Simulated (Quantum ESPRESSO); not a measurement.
# The (110) face of bcc Rb (4-atom slab): surface electronic structure, part 4 of 9

Aim: the bands that angle-resolved photoemission would see on the (110) face of bcc Rb (4-atom slab), and the vacuum level.

Quantum ESPRESSO 7.5; DFT, PBEsol, plane waves, ultrasoft GBRV pseudopotentials, scalar-relativistic (the session's first sound run).

So far. Step 2 (The crystal that the slab is cut from: self-consistent …): The run ends at a pressure of -0.05 GPa. Step 4 (Projected DOS and spectra): At the Fermi level the DOS is 1.04 states/eV a cell, and on the broadened curves Rb 5s holds 48 % of the total there.

## Step 5: Relaxing the atoms

System of this step: Rb. The cell holds 4 atoms: 4 Rb. Cell: a = 4.854 Å, b = 7.927 Å, c = 27.890 Å, α = 90.0°, β = 90.0°, γ = 144.7°. It derives from Rb. How the cell was made: stoichiometric; both faces alike. Regions: L1, 1 atom (1 Rb); L2, 1 atom (1 Rb); L3, 1 atom (1 Rb); rest, 1 atom (1 Rb). Vacuum lies along c.

The cut or typed positions aren't at rest, and spectra shift with geometry, so the relaxation comes first. 2 atoms are held to stand for the bulk.

The input, relax.in:

```
&control
  calculation = 'relax'
  prefix = 'pes'
  outdir = './tmp'
  pseudo_dir = './pp'
  tprnfor = .true.
  nstep = 45
  forc_conv_thr = 0.00117
/
&system
  ibrav = 0
  nat = 4
  ntyp = 1
  ecutwfc = 40.0
  ecutrho = 200.0
  occupations = 'smearing'
  nbnd = 26
  smearing = 'fd'
  degauss = 0.00367
/
&electrons
  conv_thr = 4e-09
  mixing_beta = 0.3
  electron_maxstep = 120
  mixing_mode = 'local-TF'
/
&ions
/
ATOMIC_SPECIES
Rb 85.4678 rb_pbesol_v1.uspp.F.UPF
CELL_PARAMETERS angstrom
 4.854072388 0.000000000 0.000000000
 -6.472096518 4.576463336 0.000000000
 0.000000000 0.000000000 27.890000526
ATOMIC_POSITIONS crystal
Rb 0.000000000 0.000000000 0.713158844
Rb 0.000000000 0.500000000 0.571052948 0 0 0
Rb 0.000000000 0.000000000 0.428947052 0 0 0
Rb 0.000000000 0.500000000 0.286841156
K_POINTS automatic
10 10 1 0 0 0
```

The run is started by

```sh
$ OMP_NUM_THREADS=1 mpirun -n 8 pw.x -nk 8 -in relax.in > relax.out
```

Log:

```text
[banner, memory and clock lines left out]
Program PWSCF v.7.5 starts

          URL

     Message from routine setup:
     using ibrav=0 with symmetry is DISCOURAGED, use correct ibrav instead

     G-vector sticks info

     bravais-lattice index     =            0
     lattice parameter (alat)  =       9.1729  a.u.
     unit-cell volume          =    4181.0115 (a.u.)^3
     number of atoms/cell      =            4
     number of atomic types    =            1
     number of electrons       =        36.00
     number of Kohn-Sham states=           26
     kinetic-energy cutoff     =      40.0000  Ry
     charge density cutoff     =     200.0000  Ry
     scf convergence threshold =      4.0E-09
     mixing beta               =       0.3000
     number of iterations used =            8  local-TF  mixing
     energy convergence thresh.=      1.0E-04
     force convergence thresh. =      1.2E-03
     Exchange-correlation= SLA  PW   PSX  PSC
                           (   1   4  10   8   0   0   0)
     nstep                     =           45

     celldm(1)=   9.172867  celldm(2)=   0.000000  celldm(3)=   0.000000
     celldm(4)=   0.000000  celldm(5)=   0.000000  celldm(6)=   0.000000

     crystal axes: (cart. coord. in units of alat)
               a(1) = (   1.000000   0.000000   0.000000 )
               a(2) = (  -1.333333   0.942809   0.000000 )
               a(3) = (   0.000000   0.000000   5.745691 )

     reciprocal axes: (cart. coord. in units 2 pi/alat)
               b(1) = (  1.000000  1.414214 -0.000000 )
               b(2) = (  0.000000  1.060660  0.000000 )
               b(3) = (  0.000000 -0.000000  0.174043 )

     PseudoPot. # 1 for Rb read from file:
     ./pp/rb_pbesol_v1.uspp.F.UPF
     Pseudo is Ultrasoft + core correction, Zval =  9.0
     Generated by new atomic code, or converted to UPF format
     Using radial grid of  881 points,  6 beta functions with:
                l(1) =   0
                l(2) =   0
                l(3) =   1
                l(4) =   1
                l(5) =   2
                l(6) =   2
     Q(r) pseudized with  8 coefficients,  rinner =    1.900   1.900   1.900
                                                       1.900   1.900

     atomic species   valence    mass     pseudopotential
     Rb                9.00    85.46780     Rb( 1.00)

      4 Sym. Ops., with inversion, found ( 2 have fractional translation)

   Cartesian axes

     site n.     atom                  positions (alat units)
         1        Rb     tau(   1) = (   0.0000000   0.0000000   4.0975904  )
         2        Rb     tau(   2) = (  -0.6666667   0.4714045   3.2810938  )
         3        Rb     tau(   3) = (   0.0000000   0.0000000   2.4645973  )
         4        Rb     tau(   4) = (  -0.6666667   0.4714045   1.6481007  )

     number of k points=    52  Fermi-Dirac smearing, width (Ry)=  0.0037
                       cart. coord. in units 2pi/alat
        k(    1) = (   0.0000000   0.0000000   0.0000000), wk =   0.0200000
        k(    2) = (   0.0000000   0.1060660   0.0000000), wk =   0.0400000
        k(    3) = (   0.0000000   0.2121320   0.0000000), wk =   0.0400000
        k(    4) = (   0.0000000   0.3181981   0.0000000), wk =   0.0400000
        k(    5) = (   0.0000000   0.4242641   0.0000000), wk =   0.0400000
        k(    6) = (   0.0000000  -0.5303301   0.0000000), wk =   0.0200000
        k(    7) = (   0.1000000   0.1414214   0.0000000), wk =   0.0400000
        k(    8) = (   0.1000000   0.2474874   0.0000000), wk =   0.0400000
        k(    9) = (   0.1000000   0.3535534   0.0000000), wk =   0.0400000
        k(   10) = (   0.1000000   0.4596194   0.0000000), wk =   0.0400000
        k(   11) = (   0.1000000   0.5656854   0.0000000), wk =   0.0400000
        k(   12) = (   0.1000000  -0.3889087   0.0000000), wk =   0.0400000
        k(   13) = (   0.1000000  -0.2828427   0.0000000), wk =   0.0400000
        k(   14) = (   0.1000000  -0.1767767   0.0000000), wk =   0.0400000
        k(   15) = (   0.1000000  -0.0707107   0.0000000), wk =   0.0400000
        k(   16) = (   0.1000000   0.0353553   0.0000000), wk =   0.0400000
[...]
k(   45) = (   0.4000000   0.3535534   0.0000000), wk =   0.0400000
        k(   46) = (   0.4000000   0.4596194   0.0000000), wk =   0.0400000
        k(   47) = (  -0.5000000  -0.7071068   0.0000000), wk =   0.0200000
        k(   48) = (  -0.5000000  -0.6010408   0.0000000), wk =   0.0400000
        k(   49) = (  -0.5000000  -0.4949747   0.0000000), wk =   0.0400000
        k(   50) = (  -0.5000000  -0.3889087   0.0000000), wk =   0.0400000
        k(   51) = (  -0.5000000  -0.2828427   0.0000000), wk =   0.0400000
        k(   52) = (  -0.5000000  -1.2374369   0.0000000), wk =   0.0200000

     Dense  grid:   199847 G-vectors     FFT dimensions: (  45,  72, 240)

     Smooth grid:   143007 G-vectors     FFT dimensions: (  40,  64, 216)

     Initial potential from superposition of free atoms

     starting charge      33.9770, renormalised to      36.0000

     negative rho (up, down):  2.898E-01 0.000E+00
     Starting wfcs are   40 randomized atomic wfcs

     per-process dynamical memory:   199.9 Mb

     Self-consistent Calculation

     iteration #  1     ecut=    40.00 Ry     beta= 0.30
     Davidson diagonalization with overlap
     ethr =  1.00E-02,  avg # of iterations =  4.2

     negative rho (up, down):  2.782E-01 0.000E+00

     total energy              =    -212.66480908 Ry
     estimated scf accuracy    <       0.58826044 Ry

     iteration #  2     ecut=    40.00 Ry     beta= 0.30
     Davidson diagonalization with overlap
     ethr =  1.63E-03,  avg # of iterations =  1.3

     negative rho (up, down):  2.341E-01 0.000E+00

     total energy              =    -212.33467961 Ry
     estimated scf accuracy    <       0.44427190 Ry

     iteration #  3     ecut=    40.00 Ry     beta= 0.30
     Davidson diagonalization with overlap
     ethr =  1.23E-03,  avg # of iterations =  2.1

     negative rho (up, down):  2.425E-01 0.000E+00

     total energy              =    -212.48113197 Ry
     estimated scf accuracy    <       0.09605779 Ry

     iteration #  4     ecut=    40.00 Ry     beta= 0.30
     Davidson diagonalization with overlap
     ethr =  2.67E-04,  avg # of iterations =  4.2

     negative rho (up, down):  2.848E-01 0.000E+00

     total energy              =    -212.45786108 Ry
     estimated scf accuracy    <       0.06016154 Ry

     iteration #  5     ecut=    40.00 Ry     beta= 0.30
     Davidson diagonalization with overlap
[...]
Davidson diagonalization with overlap
     ethr =  3.36E-10,  avg # of iterations =  3.1

     negative rho (up, down):  2.731E-01 0.000E+00

     total energy              =    -212.46471335 Ry
     estimated scf accuracy    <          7.8E-09 Ry

     iteration # 17     ecut=    40.00 Ry     beta= 0.30
     Davidson diagonalization with overlap
     ethr =  2.18E-11,  avg # of iterations =  3.3

     negative rho (up, down):  2.731E-01 0.000E+00

     End of self-consistent calculation

          k = 0.0000 0.0000 0.0000 ( 17831 PWs)   bands (ev):

   -28.7822 -28.7822 -28.5791 -28.5766 -12.8951 -12.8944 -12.8286 -12.8286
   -12.8176 -12.8176 -12.6967 -12.6497 -12.6433 -12.6318 -12.6227 -12.6227
    -1.6474  -1.3015  -0.7329  -0.0401   0.9634   1.3628   1.9391   2.6485
     2.7038   2.8968

          k = 0.0000 0.1061 0.0000 ( 17861 PWs)   bands (ev):

   -28.7819 -28.7819 -28.5788 -28.5764 -12.8940 -12.8934 -12.8335 -12.8334
   -12.8207 -12.8207 -12.6953 -12.6559 -12.6411 -12.6363 -12.6265 -12.6257
    -1.5569  -1.2134  -0.6469   0.0456   1.0052   1.4235   1.9880   2.6919
     2.7149   2.7837

          k = 0.0000 0.2121 0.0000 ( 17868 PWs)   bands (ev):

   -28.7813 -28.7813 -28.5780 -28.5760 -12.8912 -12.8910 -12.8514 -12.8512
   -12.8234 -12.8234 -12.6926 -12.6709 -12.6525 -12.6415 -12.6317 -12.6279
    -1.2922  -0.9564  -0.3978   0.2918   1.1281   1.5941   2.1132   2.3571
     2.5285   2.7420

          k = 0.0000 0.3182 0.0000 ( 17853 PWs)   bands (ev):

   -28.7806 -28.7806 -28.5770 -28.5755 -12.8881 -12.8879 -12.8752 -12.8751
   -12.8248 -12.8246 -12.6957 -12.6913 -12.6666 -12.6468 -12.6319 -12.6291
    -0.8720  -0.5523  -0.0128   0.6650   1.3274   1.6381   1.8789   1.9861
     2.2774   2.4389

          k = 0.0000 0.4243 0.0000 ( 17883 PWs)   bands (ev):

   -28.7799 -28.7799 -28.5760 -28.5752 -12.8946 -12.8945 -12.8856 -12.8854
   -12.8255 -12.8254 -12.7085 -12.7085 -12.6657 -12.6530 -12.6312 -12.6299
    -0.3252  -0.0379   0.4489   0.9460   1.1988   1.2989   1.6045   1.6958
     2.2355   2.2598

          k = 0.0000-0.5303 0.0000 ( 17904 PWs)   bands (ev):

   -28.7797 -28.7797 -28.5754 -28.5754 -12.9019 -12.9019 -12.8846 -12.8846
[...]
2.0561   2.0561

          k = 0.1000 0.1414 0.0000 ( 17839 PWs)   bands (ev):

[...]
2.7468   2.7557

          k = 0.1000 0.2475 0.0000 ( 17831 PWs)   bands (ev):

[...]
2.3234   2.8851

          k = 0.1000 0.3536 0.0000 ( 17845 PWs)   bands (ev):

[...]
2.1272   2.4254

          k = 0.1000 0.4596 0.0000 ( 17847 PWs)   bands (ev):

[...]
2.1651   2.2267

          k = 0.1000 0.5657 0.0000 ( 17839 PWs)   bands (ev):

[...]
2.0240   2.2027

          k = 0.1000-0.3889 0.0000 ( 17856 PWs)   bands (ev):

[...]
2.2820   2.3887

          k = 0.1000-0.2828 0.0000 ( 17860 PWs)   bands (ev):

[...]
2.4808   2.5146

          k = 0.1000-0.1768 0.0000 ( 17883 PWs)   bands (ev):

[...]
2.7407   2.8615

          k = 0.1000-0.0707 0.0000 ( 17883 PWs)   bands (ev):

[...]
2.7551   2.9600

          k = 0.1000 0.0354 0.0000 ( 17861 PWs)   bands (ev):

[...]
k = 0.2000 0.2828 0.0000 ( 17821 PWs)   bands (ev):

[...]
k = 0.2000 0.3889 0.0000 ( 17837 PWs)   bands (ev):

[...]
k = 0.2000 0.4950 0.0000 ( 17867 PWs)   bands (ev):

[...]
k = 0.2000 0.6010 0.0000 ( 17865 PWs)   bands (ev):

[...]
k = 0.2000 0.7071 0.0000 ( 17851 PWs)   bands (ev):

[...]
k = 0.2000-0.2475 0.0000 ( 17862 PWs)   bands (ev):

[...]
k = 0.2000-0.1414 0.0000 ( 17867 PWs)   bands (ev):

[...]
k = 0.2000-0.0354 0.0000 ( 17883 PWs)   bands (ev):

[...]
k = 0.3000-0.1061 0.0000 ( 17862 PWs)   bands (ev):

[...]
k = 0.4000 0.7778 0.0000 ( 17867 PWs)   bands (ev):

[...]
k = 0.4000 0.8839 0.0000 ( 17879 PWs)   bands (ev):

[...]
k = 0.4000 0.9899 0.0000 ( 17851 PWs)   bands (ev):

[...]
k = 0.4000 0.0354 0.0000 ( 17856 PWs)   bands (ev):

[...]
k = 0.4000 0.1414 0.0000 ( 17883 PWs)   bands (ev):

[...]
k = 0.4000 0.2475 0.0000 ( 17847 PWs)   bands (ev):

[...]
k = 0.4000 0.3536 0.0000 ( 17867 PWs)   bands (ev):

[...]
2.1306   2.1688

          k = 0.4000 0.4596 0.0000 ( 17859 PWs)   bands (ev):

[...]
2.0610   2.1084

          k =-0.5000-0.7071 0.0000 ( 17886 PWs)   bands (ev):

[...]
2.0173   2.8551

          k =-0.5000-0.6010 0.0000 ( 17861 PWs)   bands (ev):

[...]
2.0008   2.5881

          k =-0.5000-0.4950 0.0000 ( 17868 PWs)   bands (ev):

[...]
1.8794   2.3602

          k =-0.5000-0.3889 0.0000 ( 17865 PWs)   bands (ev):

[...]
-12.8469 -12.8467 -12.7100 -12.7088 -12.6727 -12.6605 -12.6482 -12.6419
     0.1491   0.4253   0.8850   0.9738   1.2390   1.4880   1.6597   1.7907
     2.0438   2.3859

          k =-0.5000-0.2828 0.0000 ( 17839 PWs)   bands (ev):

   -28.7795 -28.7795 -28.5755 -28.5749 -12.9006 -12.9005 -12.8841 -12.8839
   -12.8319 -12.8318 -12.7133 -12.7133 -12.6654 -12.6555 -12.6360 -12.6356
     0.1619   0.4051   0.5996   0.7042   1.0955   1.3428   1.5556   1.7594
     2.0240   2.2027

          k =-0.5000-1.2374 0.0000 ( 17904 PWs)   bands (ev):

   -28.7797 -28.7797 -28.5754 -28.5754 -12.9019 -12.9019 -12.8846 -12.8846
   -12.8258 -12.8258 -12.7150 -12.7150 -12.6596 -12.6596 -12.6306 -12.6306
     0.3048   0.3048   0.5143   0.5143   1.1635   1.1635   1.6455   1.6455
     2.0561   2.0561

     the Fermi energy is     0.2532 ev

!    total energy              =    -212.46471344 Ry
     estimated scf accuracy    <          7.4E-10 Ry
     smearing contrib. (-TS)   =      -0.00236064 Ry
     internal energy E=F+TS    =    -212.46235280 Ry

     The total energy is F=E-TS. E is the sum of the following terms:
     one-electron contribution =    -464.35165829 Ry
     hartree contribution      =     232.74284205 Ry
     xc contribution           =     -51.54319835 Ry
     ewald contribution        =      70.68966178 Ry

     convergence has been achieved in  17 iterations

     negative rho (up, down):  2.731E-01 0.000E+00

     Forces acting on atoms (cartesian axes, Ry/au):

     atom    1 type  1   force =     0.00000000    0.00000000   -0.00050514
     atom    2 type  1   force =     0.00000000    0.00000000    0.00025932
     atom    3 type  1   force =     0.00000000    0.00000000   -0.00025932
     atom    4 type  1   force =     0.00000000    0.00000000    0.00050514

     Total force =     0.000714     Total SCF correction =     0.000008

     BFGS Geometry Optimization
     Energy error            =      5.1E-07 Ry
     Gradient error          =      5.1E-04 Ry/Bohr

     bfgs converged in   1 scf cycles and   0 bfgs steps
     (criteria: energy <  1.0E-04 Ry, force <  1.2E-03 Ry/Bohr)

     End of BFGS Geometry Optimization

     Final energy             =    -212.4647134400 Ry
Begin final coordinates

ATOMIC_POSITIONS (crystal)
Rb               0.0000000000        0.0000000000        0.7131588440
Rb               0.0000000000        0.5000000000        0.5710529480    0   0   0
Rb               0.0000000000        0.0000000000        0.4289470520    0   0   0
Rb               0.0000000000        0.5000000000        0.2868411560
End final coordinates

     XML data file, charge density, pseudopotentials, collected wavefunctions

                                        0.00s GPU  (     625 calls)
```

Run time: 5.3 min. Hardware: 8 MPI ranks of Arm Neoverse N1, shared host.

No atom moved by 0.005 Å in the relaxation.

This step gave:

```
free energy  : -2890.7297 eV
Fermi energy : 0.2532 eV
```

(Continued in part 5 of 9.)

[Logs are printed without paths, hosts, clocks, repeated set-up lines and the standing remarks that a program may print on its own settings, such as how far it seeks lower states.]

[Hosts, paths, dates, database ids (printed as entryN), source tags and the programs' standing remarks are cut or masked in the printed files.]

[Maps of the electrostatic potential energy from the unnamed code leave out the sawtooth potential of an applied field or a dipole correction, so their vacuum need not be flat; work functions include it.]
